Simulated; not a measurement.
# The (100) face of fcc Pt (8-atom slab): surface electronic structure

Wanted: the bands by layer, the work function or ionisation potential, and valence spectra of the (100) face of fcc Pt (8-atom slab).

Calculated with an electronic-structure code; DFT, PBE, plane-wave PAW, default files, scalar-relativistic, in the first sound run; inputs show where later runs differ.

### Step 1. Starting point

The cell holds 8 atoms: 8 Pt. Cell: a = 2.773 Å, b = 3.922 Å, c = 26.726 Å, α = 90.0°, β = 90.0°, γ = 135.0°. It derives from Pt. How the cell was made: stoichiometric; both faces alike. Regions: L1, 1 atom (1 Pt); L2, 1 atom (1 Pt); L3, 1 atom (1 Pt); mid, 2 atoms (2 Pt); rest, 3 atoms (3 Pt). Vacuum lies along c.

### Step 2. Layer-resolved bands, DOS and potential

This is the main run. States are solved along the surface zone's path and weighed by where they lie along the normal, since photoemission sees the top layers.

Input file input.yaml:

```yaml
crystal:
  lattice:
    - [2.7731313745, 0.0, 0.0]
    - [-2.7731313745, 2.7731313745, 0.0]
    - [0.0, 0.0, 26.7263]
  atoms:
    - { symbol: Pt, position: [1.0, 1.0, 0.7611340344] }
    - { symbol: Pt, position: [1.0, 0.5, 0.6875411275] }
    - { symbol: Pt, position: [1.0, 1.0, 0.6122830792] }
    - { symbol: Pt, position: [1.0, 0.5, 0.536684839] }
    - { symbol: Pt, position: [1.0, 1.0, 0.463315161] }
    - { symbol: Pt, position: [1.0, 0.5, 0.3877169208] }
    - { symbol: Pt, position: [1.0, 1.0, 0.3124588725] }
    - { symbol: Pt, position: [1.0, 0.5, 0.2388659656] }
kpoints:
  mp_grid: { grid: [18, 18, 1] }
scf:
  occupations: { method: fermi_dirac, width: 0.05 }
  n_extra_bands: 9
hamiltonian:
  xc: pbe
  pseudopotentials: { kind: paw }
output:
  forces: true
  write_potential: true
  volumetric_format: []
  dos:
    projected: true
    de: 0.05
    e_range: [-30, 12]
    method: { smearing: { sigma: 0.15, scheme: gaussian } }
  eigenstates:
    kpoints:
      - [0.5, 0.0, 0.0]
      - [0.45833333, 0.0, 0.0]
      - [0.41666667, 0.0, 0.0]
      - [0.375, 0.0, 0.0]
      - [0.33333333, 0.0, 0.0]
      - [0.29166667, 0.0, 0.0]
      # [... 29 more points ...]
      - [0.05555556, 0.05555556, 0.0]
      - [0.02777778, 0.02777778, 0.0]
    e_range: [-8.0, 4.0]
    unfold:
      supercell_matrix: [[1, 0, 0], [0, 1, 0], [0, 0, 1]]
      layers:
        axis: 3
        edges: [0.089201, 0.350088, 0.388777, 0.611223, 0.649911, 0.910799]
```

The run is started by

```sh
> dft run input.yaml --threads 8 --pin off --max-ram 20480MiB --backend cpu --events-out ev --progress --plain --runs-dir out
```

Numbers of over 12 decimals in the logs are rounded to 6 here.

Log:

```text
scf.n_extra_bands = 9 over 72 filled bands (N_el = 144.0): the run solves 81 bands
Engine: dft, x86_64-unknown-linux-gnu
Pseudopotentials: kind: paw
Pseudopotential: Pt, paw, valence charge 18, recommended cutoff 420 eV (normal), Pt.paw
Functional definition: PBE
  parameter kappa = 0.804
  parameter beta = 0.066725
  exchange = pbe_x(kappa = kappa, mu = beta*pi^2/3)
  correlation = pbe_c(beta = beta)
Crystal: 8 atoms, lattice volume = 205.532 Å³
Basis set: ecut = 420 eV, 4101 PW (Γ), exchange–correlation on 40×54×360 points (8 copies of the dense FFT grid, shifted against one another)
Bands: 81, of which v1, the nominal top of the filled ones, is band 72 counted from 1 (71 counted from 0)
Symmetry: 16 space group operations
Space group: P4/nmm (ITA 129), of the structure as read, at distance tolerance 5.9e-5 Å
k-points: 55 of 324
Non-local potential: Pt, projectors of the file, l = 0: 3, l = 1: 2, l = 2: 2, l = 3: 1
PAW form: soft (Blöchl's): semilocal exchange-correlation on the pseudo side does not see the compensation charge
PAW one-centre angular grid: Pt, 590 points (default); XC on 64 Gauss nodes
Initial density: superposition of atomic densities (neutral atoms: chi_scale 0, normalization atom), corrected by the library's trained network
Initial wavefunctions: pseudopotential atomic-orbital guess
Functional: x = pbe(κ = 0.804, μ = 0.219515), c = pbe(β = 0.066725)
SCF iter   1: F=—  HF=-100182.575772 eV  |F-HF|=—  |Δ(HF+E_count)|=         —  Δρ=2.24e-2  dr2=2.35e1  ethr=1.77e-3  ⟨swp⟩=6.7  Hψ=17406  notcnv=0  defer=13
preconditioner: auto → LDOS  [metal: Δε(μ)=0.003 eV  Ē_g=5.727 eV  σ=0.050 eV  W_gap=0.02  n_scr=64 (ndim 8)  ℏωp=23.2 eV  f_vac=0.363  D(μ)=14.94/eV (n_scr^D=190)  β→1.0]
SCF iter   2: F=—  HF=-100182.381598 eV  |F-HF|=—  |Δ(HF+E_count)|=   1.94e-1  Δρ=5.55e-3  dr2=3.10e-1  ethr=1.77e-3  ⟨swp⟩=1.6  Hψ=5359  notcnv=0  defer=35
SCF iter   3: F=—  HF=-100182.386343 eV  |F-HF|=—  |Δ(HF+E_count)|=   4.74e-3  Δρ=3.09e-3  dr2=9.73e-2  ethr=2.15e-4  ⟨swp⟩=2.1  Hψ=6638  notcnv=0  defer=53
SCF iter   4: F=—  HF=-100182.375499 eV  |F-HF|=—  |Δ(HF+E_count)|=   1.08e-2  Δρ=1.07e-3  dr2=8.03e-3  ethr=6.75e-5  ⟨swp⟩=2.0  Hψ=6718  notcnv=0  defer=53
SCF iter   5: F=—  HF=-100182.375159 eV  |F-HF|=—  |Δ(HF+E_count)|=   3.41e-4  Δρ=5.69e-4  dr2=2.85e-3  ethr=5.58e-6  ⟨swp⟩=2.1  Hψ=6253  notcnv=0  defer=53
SCF iter   6: F=—  HF=-100182.374989 eV  |F-HF|=—  |Δ(HF+E_count)|=   1.69e-4  Δρ=2.17e-4  dr2=5.49e-4  ethr=1.98e-6  ⟨swp⟩=1.2  Hψ=4480  notcnv=0  defer=53
SCF iter   7: F=—  HF=-100182.375004 eV  |F-HF|=—  |Δ(HF+E_count)|=   1.43e-5  Δρ=5.31e-5  dr2=9.36e-6  ethr=3.81e-7  ⟨swp⟩=2.1  Hψ=5785  notcnv=0  defer=53
SCF iter   8: F=—  HF=-100182.374656 eV  |F-HF|=—  |Δ(HF+E_count)|=   3.47e-4  Δρ=1.66e-5  dr2=3.35e-6  ethr=6.50e-9  ⟨swp⟩=2.8  Hψ=8092  notcnv=0  defer=53
SCF iter   9: F=-100182.374657 eV  HF=-100182.374657 eV  |F-HF|=5.05e-8  |Δ(HF+E_count)|=   1.03e-7  Δρ=3.49e-6  dr2=5.55e-8  ethr=6.94e-11  ⟨swp⟩=14.7  Hψ=40859  notcnv=0
SCF 1 converged in 9 iterations: F = -100182.374657 eV  dr2 = 5.55e-8
  greatest PAW one-centre occupation: 1.000 electrons in one spin orbital (limit 2), on the Pt atom at site 4 (counted from 0), in its partial waves of l = 0
NSCF: frozen V_eff on 37 k-points
WARN: The output density's exchange-correlation potential varies sharply where the density is thin. Do not read a vacuum level from v_tot or v_xc, or from such a field of the output density. On a cell that repeats whose density bears no net charge and no dipole along the vacuum's axis use v_es (v_loc + v_h of the components); under efield.dipole_correction with no amplitude use v_es + v_field, which holds any externa [...]
SCF converged after 9 iterations
Free energy (F): -100182.374657 eV
Harris-Foulkes:  -100182.374657 eV  (|F-HF|=5.05e-8)
Internal energy: -100182.240560 eV  (E = F + TS)
E sigma→0 (E₀):  -100182.307608 eV
Entropy (-TS):   -0.134097 eV (-16.762 meV/atom)
Fermi energy:    11.329944 eV
--- Per-component energies (eV) ---
  E_band       = -2725.109961
  E_kinetic    = 5096.794599
  E_local      = -190121.085350  (includes V_loc(G=0)·N_el)
  E_nonlocal   = 1600.249680
  E_hartree    = 92712.619380
  E_xc         = -2091.069834
  E_vxc        = -2418.266163  (∫ρ·V_xc dr)
  E_paw        = -75632.168894  (= ΣΔE_a)
  E_vpaw       = -2308.087557  (= ΣTr[D̂ρ^β])
  E_aug_tail   = 0.001632  (compensation charges beyond the density's cutoff)
  E_ewald      = 68252.418228
  E_smearing   = -0.134097  (= −TS)
  E_closure    = -0.000000  (closes the sum)
  Σ components = -100182.374657   (vs F -100182.374657, Δ=0.00e0)
--- Forces (eV/Å), atoms counted from 1 ---
  atom   1  Pt     0.00000000     0.00000000     0.03130861
  atom   2  Pt     0.00000000     0.00000000     0.00354748
  atom   3  Pt     0.00000000     0.00000000     0.00517735
  atom   4  Pt     0.00000000     0.00000000     0.38611322
  atom   5  Pt     0.00000000     0.00000000    -0.38611322
  atom   6  Pt     0.00000000     0.00000000    -0.00517735
  atom   7  Pt     0.00000000     0.00000000    -0.00354748
  atom   8  Pt     0.00000000     0.00000000    -0.03130861
  max |Σ_I F_I| component: 6.94e-17 eV/Å
--- Band table (eV; the first three rows and the last of 55) ---
  k-point 0: bands = [... 68 lower, 10.8102, 10.8102, 10.8844, 10.9673, 11.1845, 11.3853, 11.3853, 11.4263, ... 5 higher]
  k-point 1: bands = [... 68 lower, 10.5729, 10.6590, 11.0365, 11.0740, 11.1236, 11.1348, 11.3583, 11.3832, ... 5 higher]
  k-point 2: bands = [... 68 lower, 10.4252, 10.5977, 10.6705, 10.9098, 11.1043, 11.1834, 11.2367, 11.3285, ... 5 higher]
  k-point 54: bands = [... 68 lower, 11.9089, 11.9089, 12.4347, 12.4347, 13.9234, 13.9234, 15.3081, 15.3081, ... 5 higher]
```

The job ended after 11 s (8 threads of Intel Xeon at 2.80GHz (Skylake/Cascade Lake), shared host; peak memory 1.4 GiB; 79 s of CPU time).

Numbers from this step:

| Item | Value |
| --- | --- |
| free energy | -100182.3747 eV |
| energy at zero smearing | -100182.3076 eV |
| smearing term TS | 0.1341 eV |
| Fermi energy | 11.33 eV |
| symmetry operations | 16 |
| zero of energy | Fermi level |
| share of occupied states in no projected shell | 0.0139 of the occupied states in the window |
| DOS at the Fermi level | 16.00 states/eV/cell |
| work function, upper face | 5.694 eV |
| work function, lower face | 5.694 eV |

A(k,E), total over k along the path and E. Zero: Fermi level.

Ten even steps from '_' (0.2 eV⁻¹) to '@' (13.0 eV⁻¹), each cell a mean:
```
____..__________________..--::________..__________________::
--..____..______________::..--....____..__..____________....
##--..........::::..__..::::..::__..____..__....::::..__..::
==**--::::--==**++======--::::------++++------==**++======--
**##++::::::++++**====******++**========++----++****====****
::++**----==++++==============--++++------====++============
++==##==::++++****++++::::::----==**--::====++++++**++++::::
--==++%%++==++++++##==--::::::::++##==::::====**++++**----::
....::%%##********++------------++--++==--==********++------
::::..--%%++--------++==----====--..--++++++==--------++==--
__..::..======++====++****++====::::--::++**====++====++****
..__::::--####==++##@@@@******++==--==**==**%%##==**##@@%%**
::::::++----==--==++**########**==::::--**++====--==++**####
__..::++==--::::::--====##%%##====--::--++++==::::::--==++##
::----++%%--......::::--....--++==--====++==--......::::--..
----==****--........::______..--====----====::......::..____
====****--==::....::..::::::::--**##++==------......::..::::
++****::..--==::--==::........--++**##**--::--==::--==::....
**++--....::--++==--::::::::--==::::------..::--++==--::::::
--::......__::--::....::------..________......::--::....::--
________..__..........--::::..____________..__..........--::
______________..____..____________________..____..____::____
```
Columns: k along the path (Å⁻¹) from 0 to 6.40 (not evenly spaced); rows upwards: E (eV) from -7.7 to 1.61.

A(k,E), top over k along the path and E. Zero: Fermi level.

Ten even steps from '0' (0.03 eV⁻¹) to '9' (3.27 eV⁻¹), each cell a mean:
```
101100011000132000010001110002
520010010000113210001100100011
541111122101221211001111221012
354233597555322343444345965553
675333667547775544335446675487
367446644445555346543455444545
648435456552224567446555565522
236964545634222369533445456342
112877766633333462754466666333
321375333375334631266653334743
012164444467775412225744544677
102248644688776433354575346887
222532323445667543124433234456
013432233233555443345432333345
234483111122112544555421112221
455653111210001345443321112100
556425211223332367543342112233
554212533542112334553135345311
431111365212333211112113652123
110010111012332000001111110123
000001100111110000000101001111
000000010010000000000010100100
```
Columns: k along the path (Å⁻¹) from 0 to 6.40 (not evenly spaced); rows upwards: E (eV) from -7.7 to 1.61.

A(k,E), middle over k along the path and E. Zero: Fermi level.

Ten even steps from '_' (0.07 eV⁻¹) to '@' (5.73 eV⁻¹), each cell a mean:
```
________________________..--..____________________________::
__..____________________....--________..__________________..
##::__........::....__..........__..________..........__..::
==**::::::::::----------::::::::::::++++::::::::----------::
==++++......::====::--========**==--====++::::--++==::--====
..--==::::--====------------::::====::..--::::====--::------
--::++::..====++==----..::::::..::==....::--========----..::
--====++----++==++**--::::::....--==::....--==++==++**--::::
....--**++==++======::::--::--::==----::::--++++======::::::
::....::##==------::::--::::==--::..----::------::--::::--::
__..::..::==--==------======--==::------==------==------====
____....::++**==++##@@%%========--::==**==++****==++##@@##==
......--::--========**######**++--::::--**++==========**####
____..==----::..::--++==##%%##==--::..::==++==::..::--====%%
::::--==##--......::::--::..--==----::--====--......::::--::
..::====**::..........______..----==----==--............____
::--++**==--..................::++++==----::::..............
==++**--..--::....::....____..--++####**::::--::....::....__
****--..__::--------::..::::::==----==++==..::----::--::..::
==--......__::----::....::::==..________......------....::::
________..__..........==----..____________..__..........==--
______________..____....__________________..____..____::____
```
Columns: k along the path (Å⁻¹) from 0 to 6.40 (not evenly spaced); rows upwards: E (eV) from -7.7 to 1.61.

Peaks of A(k,E) at the labelled points: for each region the eleven nearest the zero at most, each over 6 % of that point's highest, and the highest may be left out; weight and spread sum the levels within three half widths or 0.3 eV, so near peaks share levels. Peaks of the spectral function, the first 40 of 150 rows:

```tsv
point	weight on	E (eV)	A (1/eV)	weight near the peak	rms spread of levels (eV)
(½,0)	total	-5.12	7.89	4	0.117
(½,0)	total	-4.48	6.818	2	0
(½,0)	total	-3.52	6.634	2	0
(½,0)	total	-2.32	6.772	2	0
(½,0)	total	-1.68	7.044	2	0
(½,0)	total	-1.08	10.35	4	0.055
(½,0)	total	-0.44	7.845	2	0
(½,0)	total	-0.08	13.42	4	0.019
(½,0)	total	0.58	19.63	6	0.006
(½,0)	total	1.1	7.226	2	0
(½,0)	top	-5.12	3.001	1.436	0.116
(½,0)	top	-4.48	1.722	0.498	0
(½,0)	top	-3.52	1.548	0.464	0
(½,0)	top	-2.32	1.903	0.57	0
(½,0)	top	-1.68	1.056	0.267	0
(½,0)	top	-1.1	3.26	1.276	0.055
(½,0)	top	-0.44	2.634	0.72	0
(½,0)	top	-0.08	2.947	0.857	0.019
(½,0)	top	0.58	3.403	1	0.001
(½,0)	top	1.1	3.34	1	0
(½,0)	middle	-5.88	4.929	1.434	0.014
(½,0)	middle	-5.36	2.451	0.886	0.104
(½,0)	middle	-4.48	2.727	0.816	0
(½,0)	middle	-3.52	2.25	0.676	0
(½,0)	middle	-2.32	2.372	0.693	0
(½,0)	middle	-1.68	3.618	1.073	0
(½,0)	middle	-1.06	2.881	1.077	0.055
(½,0)	middle	-0.42	1.943	0.421	0
(½,0)	middle	-0.08	5.562	1.689	0.019
(½,0)	middle	0.56	9.329	2.911	0.006
Γ	total	-3.16	7.942	2	0
Γ	total	-2.74	12.85	4	0.03
Γ	total	-2.04	11.41	4	0.089
Γ	total	-1.74	8.55	4	0.147
Γ	total	-1.3	11.35	5	0.124
Γ	total	-1.06	6.131	4	0.11
Γ	total	-0.5	11.39	5	0.117
Γ	total	0.08	13.81	7	0.173
Γ	total	0.36	8.195	4	0.136
Γ	total	1.2	3.596	1	0
```

The DOS has structure finer than the step of the table below, so its rows give means over 0.5 eV, whole bins alone (the curve runs from -11.6 to 1.38 eV). Peaks (eV: height): total -3.52: 16.2, -1.93: 14.3, -1.02: 12.9, -0.03: 16.3; Pt 5d -3.52: 15.1, -1.93: 13.4, -1.02: 12.2, -0.03: 15.6; Pt 6s -6.12: 2.01, -3.52: 0.747, 1.07: 1.01; Pt 6p* -3.52: 0.351, -2.52: 0.298, -1.93: 0.337, -0.93: 0.228.

* holds the states left over by the projection beside any projected weight of its own. Table of DOS by E, zero at the Fermi level; means over each step; values in states/eV/cell:

```tsv
E (eV)	total	Pt 5d	Pt 6s	Pt 6p*
-10.5	0	0	2.7e-6	0
-10.0	0.0463	4.7e-5	0.0461	2.1e-4
-9.5	0.256	0.00107	0.253	0.00183
-9.0	0.493	0.00690	0.481	0.00539
-8.5	0.697	0.0261	0.661	0.00997
-8.0	0.971	0.0777	0.877	0.0158
-7.5	1.38	0.258	1.10	0.0226
-7.0	3.23	1.55	1.65	0.0360
-6.5	6.41	4.43	1.93	0.0553
-6.0	10.1	8.28	1.72	0.0795
-5.5	10.4	9.20	1.07	0.105
-5.0	8.42	7.85	0.448	0.125
-4.5	11.3	10.7	0.386	0.191
-4.0	11.2	10.6	0.499	0.196
-3.5	15.3	14.2	0.706	0.322
-3.0	12.9	12.1	0.593	0.286
-2.5	11.1	10.4	0.437	0.263
-2.0	12.6	11.9	0.507	0.275
-1.5	11.2	10.6	0.392	0.186
-1.0	11.9	11.2	0.479	0.214
-0.5	12.3	11.7	0.495	0.177
0.0	14.3	13.6	0.587	0.135
0.5	4.80	3.98	0.640	0.176
1.0	2.72	1.53	0.868	0.320
```

This run's widths, added to any smearing of the DOS itself: Gaussian 0.2 eV, Lorentzian 0.1 eV. Intensity against binding energy, zero at the Fermi level; values in % of the maximum within 13 eV:

```tsv
binding energy (eV)	21.2 eV	150 eV	600 eV	1486.7 eV	5414.7 eV
-1.0	1.20	1.22	1.20	1.19	1.19
-0.5	2.82	2.86	2.81	2.80	2.79
0.0	51.9	52.1	51.7	51.6	51.4
0.5	80.5	82.1	79.9	79.5	79.2
1.0	80.6	83.5	79.7	78.9	78.5
1.5	75.0	76.6	74.4	73.9	73.6
2.0	83.8	85.7	83.2	82.6	82.3
2.5	75.2	77.5	74.5	73.8	73.4
3.0	84.2	85.2	83.9	83.6	83.5
3.5	97.6	97.1	97.8	97.9	98.0
4.0	73.0	72.5	73.1	73.3	73.3
4.5	74.4	74.1	74.4	74.5	74.4
5.0	53.9	54.0	54.1	54.1	54.2
5.5	61.9	62.7	62.6	62.6	63.3
6.0	55.4	56.1	57.0	57.2	58.7
6.5	30.0	31.4	31.8	31.9	33.8
7.0	11.5	13.4	13.0	12.9	14.6
7.5	2.92	4.56	3.85	3.74	4.86
8.0	1.32	2.70	2.06	1.96	2.87
8.5	0.731	1.77	1.29	1.21	1.89
9.0	0.459	1.22	0.866	0.806	1.31
9.5	0.312	0.696	0.526	0.497	0.763
10.0	0.227	0.304	0.271	0.265	0.319
10.5	0.184	0.200	0.193	0.192	0.203
11.0	0.156	0.166	0.162	0.161	0.168
11.5	-	0.141	0.138	0.138	0.142
```

Maxima picked by a test of local sharpness, so broad peaks and shoulders can be missing; peaks within 0.45 eV of a curve's cut are left out. Valence peaks, by row:

```tsv
photon energy (eV)	binding energy (eV)	height (% of the maximum within 13 eV)	main shell	its share (%)
21.2	5.35	63.99	Pt 5d	99.73
21.2	4.4	76.25	Pt 5d	99.84
21.2	3.35	100	Pt 5d	99.8
21.2	1.9	85.84	Pt 5d	99.8
21.2	1.05	81.38	Pt 5d	99.83
21.2	0.2	85.48	Pt 5d	99.87
150	5.35	64.66	Pt 5d	97
150	4.4	75.85	Pt 5d	98.84
150	3.35	100	Pt 5d	98.65
150	1.9	87.59	Pt 5d	98.75
150	1.05	84.17	Pt 5d	98.75
150	0.2	85.99	Pt 5d	98.89
600	5.75	62.19	Pt 5d	97.89
600	5.35	64.55	Pt 5d	98.5
600	4.4	76.27	Pt 5d	99.39
600	3.35	100	Pt 5d	99.27
600	1.9	85.23	Pt 5d	99.34
600	1.05	80.47	Pt 5d	99.34
600	0.2	85.19	Pt 5d	99.44
1487	5.75	62.3	Pt 5d	98.2
1487	5.35	64.55	Pt 5d	98.73
1487	4.4	76.36	Pt 5d	99.47
1487	3.35	100	Pt 5d	99.36
1487	1.9	84.72	Pt 5d	99.43
1487	1.05	79.67	Pt 5d	99.43
1487	0.2	85.01	Pt 5d	99.52
5415	5.75	63.3	Pt 5d	96.1
5415	5.35	65.08	Pt 5d	97.23
5415	4.4	76.29	Pt 5d	98.84
5415	3.35	100	Pt 5d	98.6
5415	1.9	84.4	Pt 5d	98.75
5415	1.05	79.2	Pt 5d	98.74
5415	0.2	84.75	Pt 5d	98.95
```

From the Fermi level. The planar mean, electrostatic potential by z:

```tsv
z (Å)	planar mean, electrostatic potential (eV)
0.0	5.69
0.5	5.69
1.0	5.69
1.5	5.69
2.0	5.69
2.5	5.69
3.0	5.69
3.5	5.67
4.0	5.61
4.5	5.36
5.0	4.30
5.5	-0.383
6.0	-14.4
6.5	-19.4
7.0	-8.73
7.5	-3.90
8.0	-16.1
8.5	-19.5
9.0	-8.14
9.5	-3.37
10.0	-15.8
10.5	-19.6
11.0	-8.37
11.5	-3.27
12.0	-15.3
12.5	-19.8
13.0	-9.18
13.5	-4.10
14.0	-16.3
14.5	-19.4
15.0	-7.85
15.5	-3.49
16.0	-15.7
16.5	-19.7
17.0	-8.48
17.5	-3.31
18.0	-15.5
18.5	-19.7
19.0	-8.80
19.5	-3.83
20.0	-15.8
20.5	-19.0
21.0	-6.40
21.5	3.04
22.0	5.06
22.5	5.54
23.0	5.66
23.5	5.69
24.0	5.69
24.5	5.69
25.0	5.69
25.5	5.69
26.0	5.69
26.5	5.69
```

[end of part 1 of 2]

[Logs are printed without paths, hosts, clocks, repeated set-up lines and the standing remarks that a program may print on its own settings, such as how far it seeks lower states.]

[Hosts, paths, dates, database ids (printed as entryN), source tags and the programs' standing remarks are cut or masked in the printed files.]

[Maps of the electrostatic potential energy from the program leave out the sawtooth potential of an applied field or a dipole correction, so their vacuum need not be flat; work functions include it.]
